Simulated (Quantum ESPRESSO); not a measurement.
# Monolayer CdCl2: surface electronic structure, part 3 of 8

Wanted: the bands by layer, the work function or ionisation potential, and valence spectra of monolayer CdCl2. Spin–orbit coupling is left out of the bands unless a step names it.

Quantum ESPRESSO 7.5; DFT, PBEsol, plane waves, ultrasoft GBRV pseudopotentials, scalar-relativistic.

So far, gap on the k-mesh (eV): step 2 (the crystal that the slab is cut from) 2.90.

### 4. Self-consistent run

The self-consistent run comes first.

scf.in

```
&control
  calculation = 'scf'
  prefix = 'pes'
  outdir = './tmp'
  pseudo_dir = './pp'
  tprnfor = .true.
/
&system
  ibrav = 0
  nat = 3
  ntyp = 2
  ecutwfc = 40.0
  ecutrho = 200.0
  occupations = 'smearing'
  nbnd = 21
  smearing = 'fd'
  degauss = 0.00147
/
&electrons
  conv_thr = 1.8e-08
  mixing_beta = 0.3
  electron_maxstep = 120
  mixing_mode = 'local-TF'
/
ATOMIC_SPECIES
Cl 35.4500 cl_pbesol_v1.4.uspp.F.UPF
Cd 112.4140 cd_pbesol_v1.uspp.F.UPF
CELL_PARAMETERS angstrom
 3.887170260 0.000000000 0.000000000
 -0.000000000 3.887170260 0.000000000
 0.000000000 0.000000000 17.874857450
ATOMIC_POSITIONS crystal
Cl 0.500000000 0.000000000 0.584637160
Cd 0.500000000 0.500000000 0.500000000
Cl 0.000000000 0.500000000 0.415362840
K_POINTS automatic
8 8 1 0 0 0
```

On the command line:

```sh
$ OMP_NUM_THREADS=1 mpirun -n 4 pw.x -nk 4 -in scf.in > scf.out
```

Log:

```text
[banner, memory and clock lines left out]
Program PWSCF v.7.5 starts

          URL

     Message from routine setup:
     using ibrav=0 with symmetry is DISCOURAGED, use correct ibrav instead

     G-vector sticks info

     bravais-lattice index     =            0
     lattice parameter (alat)  =       7.3457  a.u.
     unit-cell volume          =    1822.6627 (a.u.)^3
     number of atoms/cell      =            3
     number of atomic types    =            2
     number of electrons       =        26.00
     number of Kohn-Sham states=           21
     kinetic-energy cutoff     =      40.0000  Ry
     charge density cutoff     =     200.0000  Ry
     scf convergence threshold =      1.8E-08
     mixing beta               =       0.3000
     number of iterations used =            8  local-TF  mixing
     Exchange-correlation= SLA  PW   PSX  PSC
                           (   1   4  10   8   0   0   0)

     celldm(1)=   7.345687  celldm(2)=   0.000000  celldm(3)=   0.000000
     celldm(4)=   0.000000  celldm(5)=   0.000000  celldm(6)=   0.000000

     crystal axes: (cart. coord. in units of alat)
               a(1) = (   1.000000   0.000000   0.000000 )
               a(2) = (  -0.000000   1.000000   0.000000 )
               a(3) = (   0.000000   0.000000   4.598424 )

     reciprocal axes: (cart. coord. in units 2 pi/alat)
               b(1) = (  1.000000  0.000000 -0.000000 )
               b(2) = (  0.000000  1.000000  0.000000 )
               b(3) = (  0.000000 -0.000000  0.217466 )

     PseudoPot. # 1 for Cl read from file:
     ./pp/cl_pbesol_v1.4.uspp.F.UPF
     Pseudo is Ultrasoft + core correction, Zval =  7.0
     Generated by new atomic code, or converted to UPF format
     Using radial grid of  909 points,  6 beta functions with:
                l(1) =   0
                l(2) =   0
                l(3) =   1
                l(4) =   1
                l(5) =   2
                l(6) =   2
     Q(r) pseudized with  8 coefficients,  rinner =    1.300   1.300   1.300
                                                       1.300   1.300

     PseudoPot. # 2 for Cd read from file:
     ./pp/cd_pbesol_v1.uspp.F.UPF
     Pseudo is Ultrasoft + core correction, Zval = 12.0
     Generated by new atomic code, or converted to UPF format
     Using radial grid of  889 points,  6 beta functions with:
                l(1) =   0
                l(2) =   0
                l(3) =   1
                l(4) =   1
                l(5) =   2
                l(6) =   2
     Q(r) pseudized with  6 coefficients,  rinner =    1.000   1.000   1.000
                                                       1.000   1.000

     atomic species   valence    mass     pseudopotential
     Cl                7.00    35.45000     Cl( 1.00)
     Cd               12.00   112.41400     Cd( 1.00)

      8 Sym. Ops. (no inversion) found

   Cartesian axes

     site n.     atom                  positions (alat units)
         1        Cl     tau(   1) = (   0.5000000   0.0000000   2.6884096  )
         2        Cd     tau(   2) = (   0.5000000   0.5000000   2.2992121  )
         3        Cl     tau(   3) = (   0.0000000   0.5000000   1.9100145  )

     number of k points=    15  Fermi-Dirac smearing, width (Ry)=  0.0015
                       cart. coord. in units 2pi/alat
        k(    1) = (   0.0000000   0.0000000   0.0000000), wk =   0.0312500
        k(    2) = (   0.0000000   0.1250000   0.0000000), wk =   0.1250000
        k(    3) = (   0.0000000   0.2500000   0.0000000), wk =   0.1250000
        k(    4) = (   0.0000000   0.3750000   0.0000000), wk =   0.1250000
        k(    5) = (   0.0000000  -0.5000000   0.0000000), wk =   0.0625000
        k(    6) = (   0.1250000   0.1250000   0.0000000), wk =   0.1250000
        k(    7) = (   0.1250000   0.2500000   0.0000000), wk =   0.2500000
        k(    8) = (   0.1250000   0.3750000   0.0000000), wk =   0.2500000
        k(    9) = (   0.1250000  -0.5000000   0.0000000), wk =   0.1250000
        k(   10) = (   0.2500000   0.2500000   0.0000000), wk =   0.1250000
        k(   11) = (   0.2500000   0.3750000   0.0000000), wk =   0.2500000
        k(   12) = (   0.2500000  -0.5000000   0.0000000), wk =   0.1250000
        k(   13) = (   0.3750000   0.3750000   0.0000000), wk =   0.1250000
        k(   14) = (   0.3750000  -0.5000000   0.0000000), wk =   0.1250000
        k(   15) = (  -0.5000000  -0.5000000   0.0000000), wk =   0.0312500

     Dense  grid:    87197 G-vectors     FFT dimensions: (  36,  36, 160)

     Smooth grid:    62289 G-vectors     FFT dimensions: (  30,  30, 144)

     Check: negative core charge=   -0.000001

     Initial potential from superposition of free atoms

     starting charge      25.4999, renormalised to      26.0000

     negative rho (up, down):  5.105E-02 0.000E+00
     Starting wfcs are   17 randomized atomic wfcs +    4 random wfcs

     per-process dynamical memory:    66.0 Mb

     Self-consistent Calculation

     iteration #  1     ecut=    40.00 Ry     beta= 0.30
     Davidson diagonalization with overlap
     ethr =  1.00E-02,  avg # of iterations =  8.3

     Threshold (ethr) on eigenvalues was too large:
     Diagonalizing with lowered threshold

     Davidson diagonalization with overlap
     ethr =  1.73E-04,  avg # of iterations =  5.9

     negative rho (up, down):  5.057E-02 0.000E+00

     total energy              =    -181.11805770 Ry
     estimated scf accuracy    <       0.04603807 Ry

     iteration #  2     ecut=    40.00 Ry     beta= 0.30
     Davidson diagonalization with overlap
     ethr =  1.77E-04,  avg # of iterations =  1.0

     negative rho (up, down):  4.940E-02 0.000E+00

     total energy              =    -181.10475164 Ry
     estimated scf accuracy    <       0.02927095 Ry

     iteration #  3     ecut=    40.00 Ry     beta= 0.30
     Davidson diagonalization with overlap
     ethr =  1.13E-04,  avg # of iterations =  2.0

     negative rho (up, down):  4.954E-02 0.000E+00

     total energy              =    -181.10910803 Ry
     estimated scf accuracy    <       0.00125311 Ry

     iteration #  4     ecut=    40.00 Ry     beta= 0.30
     Davidson diagonalization with overlap
     ethr =  4.82E-06,  avg # of iterations =  8.4

     negative rho (up, down):  5.095E-02 0.000E+00

     total energy              =    -181.10893280 Ry
     estimated scf accuracy    <       0.00068022 Ry

     iteration #  5     ecut=    40.00 Ry     beta= 0.30
     Davidson diagonalization with overlap
     ethr =  2.62E-06,  avg # of iterations =  2.7

     negative rho (up, down):  5.098E-02 0.000E+00

     total energy              =    -181.10902720 Ry
     estimated scf accuracy    <       0.00010641 Ry

     iteration #  6     ecut=    40.00 Ry     beta= 0.30
     Davidson diagonalization with overlap
     ethr =  4.09E-07,  avg # of iterations =  4.5

     negative rho (up, down):  5.131E-02 0.000E+00

     total energy              =    -181.10903289 Ry
     estimated scf accuracy    <       0.00005495 Ry

     iteration #  7     ecut=    40.00 Ry     beta= 0.30
     Davidson diagonalization with overlap
     ethr =  2.11E-07,  avg # of iterations =  2.5

     negative rho (up, down):  5.136E-02 0.000E+00

     total energy              =    -181.10904210 Ry
     estimated scf accuracy    <       0.00001562 Ry

     iteration #  8     ecut=    40.00 Ry     beta= 0.30
     Davidson diagonalization with overlap
     ethr =  6.01E-08,  avg # of iterations =  1.0

     negative rho (up, down):  5.016E-02 0.000E+00

     total energy              =    -181.10902594 Ry
     estimated scf accuracy    <       0.00001156 Ry

     iteration #  9     ecut=    40.00 Ry     beta= 0.30
     Davidson diagonalization with overlap
     ethr =  4.45E-08,  avg # of iterations =  4.7

     negative rho (up, down):  5.009E-02 0.000E+00

     total energy              =    -181.10902988 Ry
     estimated scf accuracy    <       0.00000586 Ry

     iteration # 10     ecut=    40.00 Ry     beta= 0.30
     Davidson diagonalization with overlap
     ethr =  2.25E-08,  avg # of iterations =  1.0

     negative rho (up, down):  4.953E-02 0.000E+00

     total energy              =    -181.10902584 Ry
     estimated scf accuracy    <       0.00000485 Ry

     iteration # 11     ecut=    40.00 Ry     beta= 0.30
     Davidson diagonalization with overlap
     ethr =  1.87E-08,  avg # of iterations =  2.8

     negative rho (up, down):  4.953E-02 0.000E+00

     total energy              =    -181.10902749 Ry
     estimated scf accuracy    <       0.00000069 Ry

     iteration # 12     ecut=    40.00 Ry     beta= 0.30
     Davidson diagonalization with overlap
     ethr =  2.67E-09,  avg # of iterations =  1.9

     negative rho (up, down):  4.950E-02 0.000E+00

     total energy              =    -181.10902719 Ry
     estimated scf accuracy    <       0.00000064 Ry

     iteration # 13     ecut=    40.00 Ry     beta= 0.30
     Davidson diagonalization with overlap
     ethr =  2.45E-09,  avg # of iterations =  2.0

     negative rho (up, down):  4.946E-02 0.000E+00

     End of self-consistent calculation

          k = 0.0000 0.0000 0.0000 (  7853 PWs)   bands (ev):

   -18.2184 -17.9948 -11.3941 -11.3941 -11.1846 -11.1292 -10.8823  -7.4006
    -5.8274  -5.8274  -5.3268  -4.8663  -4.8663  -1.1892   1.1221   2.5341
     2.8146   3.5352   4.2527   4.6969   5.0248

          k = 0.0000 0.1250 0.0000 (  7825 PWs)   bands (ev):

   -18.1933 -17.9871 -11.3902 -11.3844 -11.1401 -11.1012 -10.8987  -7.4536
    -6.0853  -5.7763  -5.3494  -5.0375  -4.8709  -0.9411   1.4663   2.6636
     2.8960   3.5363   4.0639   4.7505   5.0201

          k = 0.0000 0.2500 0.0000 (  7811 PWs)   bands (ev):

   -18.1292 -17.9715 -11.3806 -11.3474 -11.0562 -11.0035 -10.9377  -7.6943
    -6.5205  -5.6460  -5.5153  -5.2719  -4.8883  -0.4563   2.2365   2.7001
     3.1446   3.6348   4.1676   4.9712   5.2027

          k = 0.0000 0.3750 0.0000 (  7755 PWs)   bands (ev):

   -18.0542 -17.9657 -11.3708 -11.2998 -10.9760 -10.9570 -10.8921  -8.1062
    -6.7624  -5.6774  -5.4997  -5.4292  -4.9208  -0.0855   2.3298   3.2007
     3.7740   4.1682   4.5817   4.8670   5.2656

          k = 0.0000-0.5000 0.0000 (  7734 PWs)   bands (ev):

   -18.0084 -17.9777 -11.3666 -11.2789 -10.9917 -10.8984 -10.8478  -8.3146
    -6.8369  -5.6819  -5.5336  -5.4305  -4.9425   0.0286   2.2989   3.6795
     4.3415   4.3815   4.8085   4.9747   5.0398

          k = 0.1250 0.1250 0.0000 (  7803 PWs)   bands (ev):

   -18.1690 -17.9790 -11.3838 -11.3684 -11.0986 -11.0808 -10.9158  -7.4922
    -6.0960  -5.9699  -5.3837  -5.0535  -5.0203  -0.6910   1.8030   2.7911
     2.9834   3.5221   4.1389   4.3429   5.2021

          k = 0.1250 0.2500 0.0000 (  7809 PWs)   bands (ev):

   -18.1071 -17.9620 -11.3630 -11.3259 -11.0320 -10.9898 -10.9542  -7.6920
    -6.4861  -5.8922  -5.5510  -5.2852  -5.0422  -0.2045   2.5541   2.7598
     3.2370   3.6152   4.2499   4.5270   5.4040

          k = 0.1250 0.3750 0.0000 (  7777 PWs)   bands (ev):

   -18.0349 -17.9542 -11.3470 -11.2690 -11.0080 -10.9359 -10.8840  -8.0713
    -6.7025  -5.8442  -5.6424  -5.4528  -5.0677   0.1652   2.3973   3.3001
     3.7695   4.1757   4.4800   4.8464   5.3734

          k = 0.1250-0.5000 0.0000 (  7770 PWs)   bands (ev):

[...]
4.2291   4.3175   4.8506   5.0993   5.2224

          k = 0.2500 0.2500 0.0000 (  7782 PWs)   bands (ev):

[...]
3.3941   3.7837   4.6003   4.6433   5.6262

          k = 0.2500 0.3750 0.0000 (  7780 PWs)   bands (ev):

[...]
4.0898   4.4147   4.8805   5.2312   5.6619

          k = 0.2500-0.5000 0.0000 (  7774 PWs)   bands (ev):

   -17.9483 -17.9332 -11.2586 -11.1614 -11.0843 -10.8669 -10.8357  -8.1797
    -6.5508  -6.4022  -5.7646  -5.6045  -5.4040   0.7287   2.2433   2.6785
     4.3110   5.0724   5.1563   5.4902   5.7259

          k = 0.3750 0.3750 0.0000 (  7780 PWs)   bands (ev):

   -17.9349 -17.9032 -11.1752 -11.1357 -11.1080 -10.8680 -10.8452  -8.0767
    -6.7859  -6.2141  -6.0168  -5.6609  -5.5662   0.9369   2.1490   2.1756
     4.5297   4.8082   5.3411   6.2095   6.3975

          k = 0.3750-0.5000 0.0000 (  7750 PWs)   bands (ev):

   -17.9054 -17.9010 -11.1423 -11.1403 -11.0767 -10.8526 -10.8377  -8.1672
    -6.7732  -6.2817  -5.9756  -5.7484  -5.6614   1.0317   1.9654   2.0414
     4.5163   5.5931   5.8635   6.1171   6.3510

          k =-0.5000-0.5000 0.0000 (  7756 PWs)   bands (ev):

   -17.8876 -17.8876 -11.1625 -11.0844 -11.0320 -10.8473 -10.8473  -8.2163
    -6.8274  -6.1035  -6.1035  -5.8723  -5.7623   1.1247   1.8241   1.8241
     4.6107   6.3376   6.3828   6.3828   6.6796

     the Fermi energy is    -2.6071 ev

!    total energy              =    -181.10902737 Ry
     estimated scf accuracy    <          6.3E-09 Ry
     smearing contrib. (-TS)   =       0.00000000 Ry
     internal energy E=F+TS    =    -181.10902737 Ry

     The total energy is F=E-TS. E is the sum of the following terms:
     one-electron contribution =    -573.49888925 Ry
     hartree contribution      =     295.79926763 Ry
     xc contribution           =     -57.74337898 Ry
     ewald contribution        =     154.33397323 Ry

     convergence has been achieved in  13 iterations

     negative rho (up, down):  4.946E-02 0.000E+00

     Forces acting on atoms (cartesian axes, Ry/au):

     atom    1 type  1   force =     0.00000000    0.00000000    0.00184705
     atom    2 type  2   force =     0.00000000    0.00000000    0.00000000
     atom    3 type  1   force =     0.00000000    0.00000000   -0.00184705

     Total force =     0.002612     Total SCF correction =     0.000055

     XML data file, charge density, pseudopotentials, collected wavefunctions

                                        0.00s GPU  (     231 calls)
```

It took 27 s on 4 MPI ranks of Arm Neoverse V1, shared host.

This step gave:

```
free energy : -2464.1138 eV
```

### 5. Planar potential and vacuum level

pp.x writes the bare plus Hartree potential and average.x takes its planar mean, whose flat part in the vacuum is the vacuum level.

pp.in

```
&inputpp
  prefix = 'pes'
  outdir = './tmp'
  filplot = 'v.dat'
  plot_num = 11
/
```

average.in

```
1
v.dat
1.0
400
3
3.779
```

On the command line:

```sh
$ OMP_NUM_THREADS=1 pp.x -in pp.in > pp.out
$ OMP_NUM_THREADS=1 average.x < average.in > average.out
```

Log:

```text
[banner, memory and clock lines left out]
Program POST-PROC v.7.5 starts

          URL

     ./tmp/pes.save/

     IMPORTANT: XC functional enforced from input :
     Exchange-correlation= PBESOL
                           (   1   4  10   8   0   0   0)
     Any further DFT definition will be discarded
     Please, verify this is what you really want

     G-vector sticks info

     Check: negative core charge=   -0.000001

     negative rho (up, down):  4.946E-02 0.000E+00

     Calling punch_plot, plot_num =  11
     Writing data to file  v.dat
     Message from routine chdens:
     namelist plot not found or invalid, exiting
```

Elapsed: 2.2 s, on 1 MPI rank.

Numbers from this step:

* ionisation potential, upper face: 7.870 eV
* upper vacuum level less the lowest empty level (Kohn–Sham affinity): 4.192 eV
* ionisation potential, lower face: 7.870 eV

From the valence-band maximum. Planar mean, electrostatic potential against z:

| z (Å) | planar mean, electrostatic potential (eV) |
| --- | --- |
| 0.0 | 7.87 |
| 0.5 | 7.87 |
| 1.0 | 7.87 |
| 1.5 | 7.87 |
| 2.0 | 7.87 |
| 2.5 | 7.87 |
| 3.0 | 7.87 |
| 3.5 | 7.87 |
| 4.0 | 7.87 |
| 4.5 | 7.87 |
| 5.0 | 7.86 |
| 5.5 | 7.83 |
| 6.0 | 7.63 |
| 6.5 | 6.55 |
| 7.0 | 1.02 |
| 7.5 | -4.87 |
| 8.0 | 0.517 |
| 8.5 | -1.13 |
| 9.0 | -2.83 |
| 9.5 | -0.327 |
| 10.0 | -0.601 |
| 10.5 | -4.76 |
| 11.0 | 3.22 |
| 11.5 | 7.01 |
| 12.0 | 7.72 |
| 12.5 | 7.84 |
| 13.0 | 7.86 |
| 13.5 | 7.87 |
| 14.0 | 7.87 |
| 14.5 | 7.87 |
| 15.0 | 7.87 |
| 15.5 | 7.87 |
| 16.0 | 7.87 |
| 16.5 | 7.87 |
| 17.0 | 7.87 |
| 17.5 | 7.87 |

[end of part 3 of 8]

[Logs are printed without paths, hosts, clocks, repeated set-up lines and the standing remarks that a program may print on its own settings, such as how far it seeks lower states.]

[Hosts, paths, dates, database ids (printed as entryN), source tags and the programs' standing remarks are cut or masked in the printed files.]

[Maps of the electrostatic potential energy from the unnamed code leave out the sawtooth potential of an applied field or a dipole correction, so their vacuum need not be flat; work functions include it.]
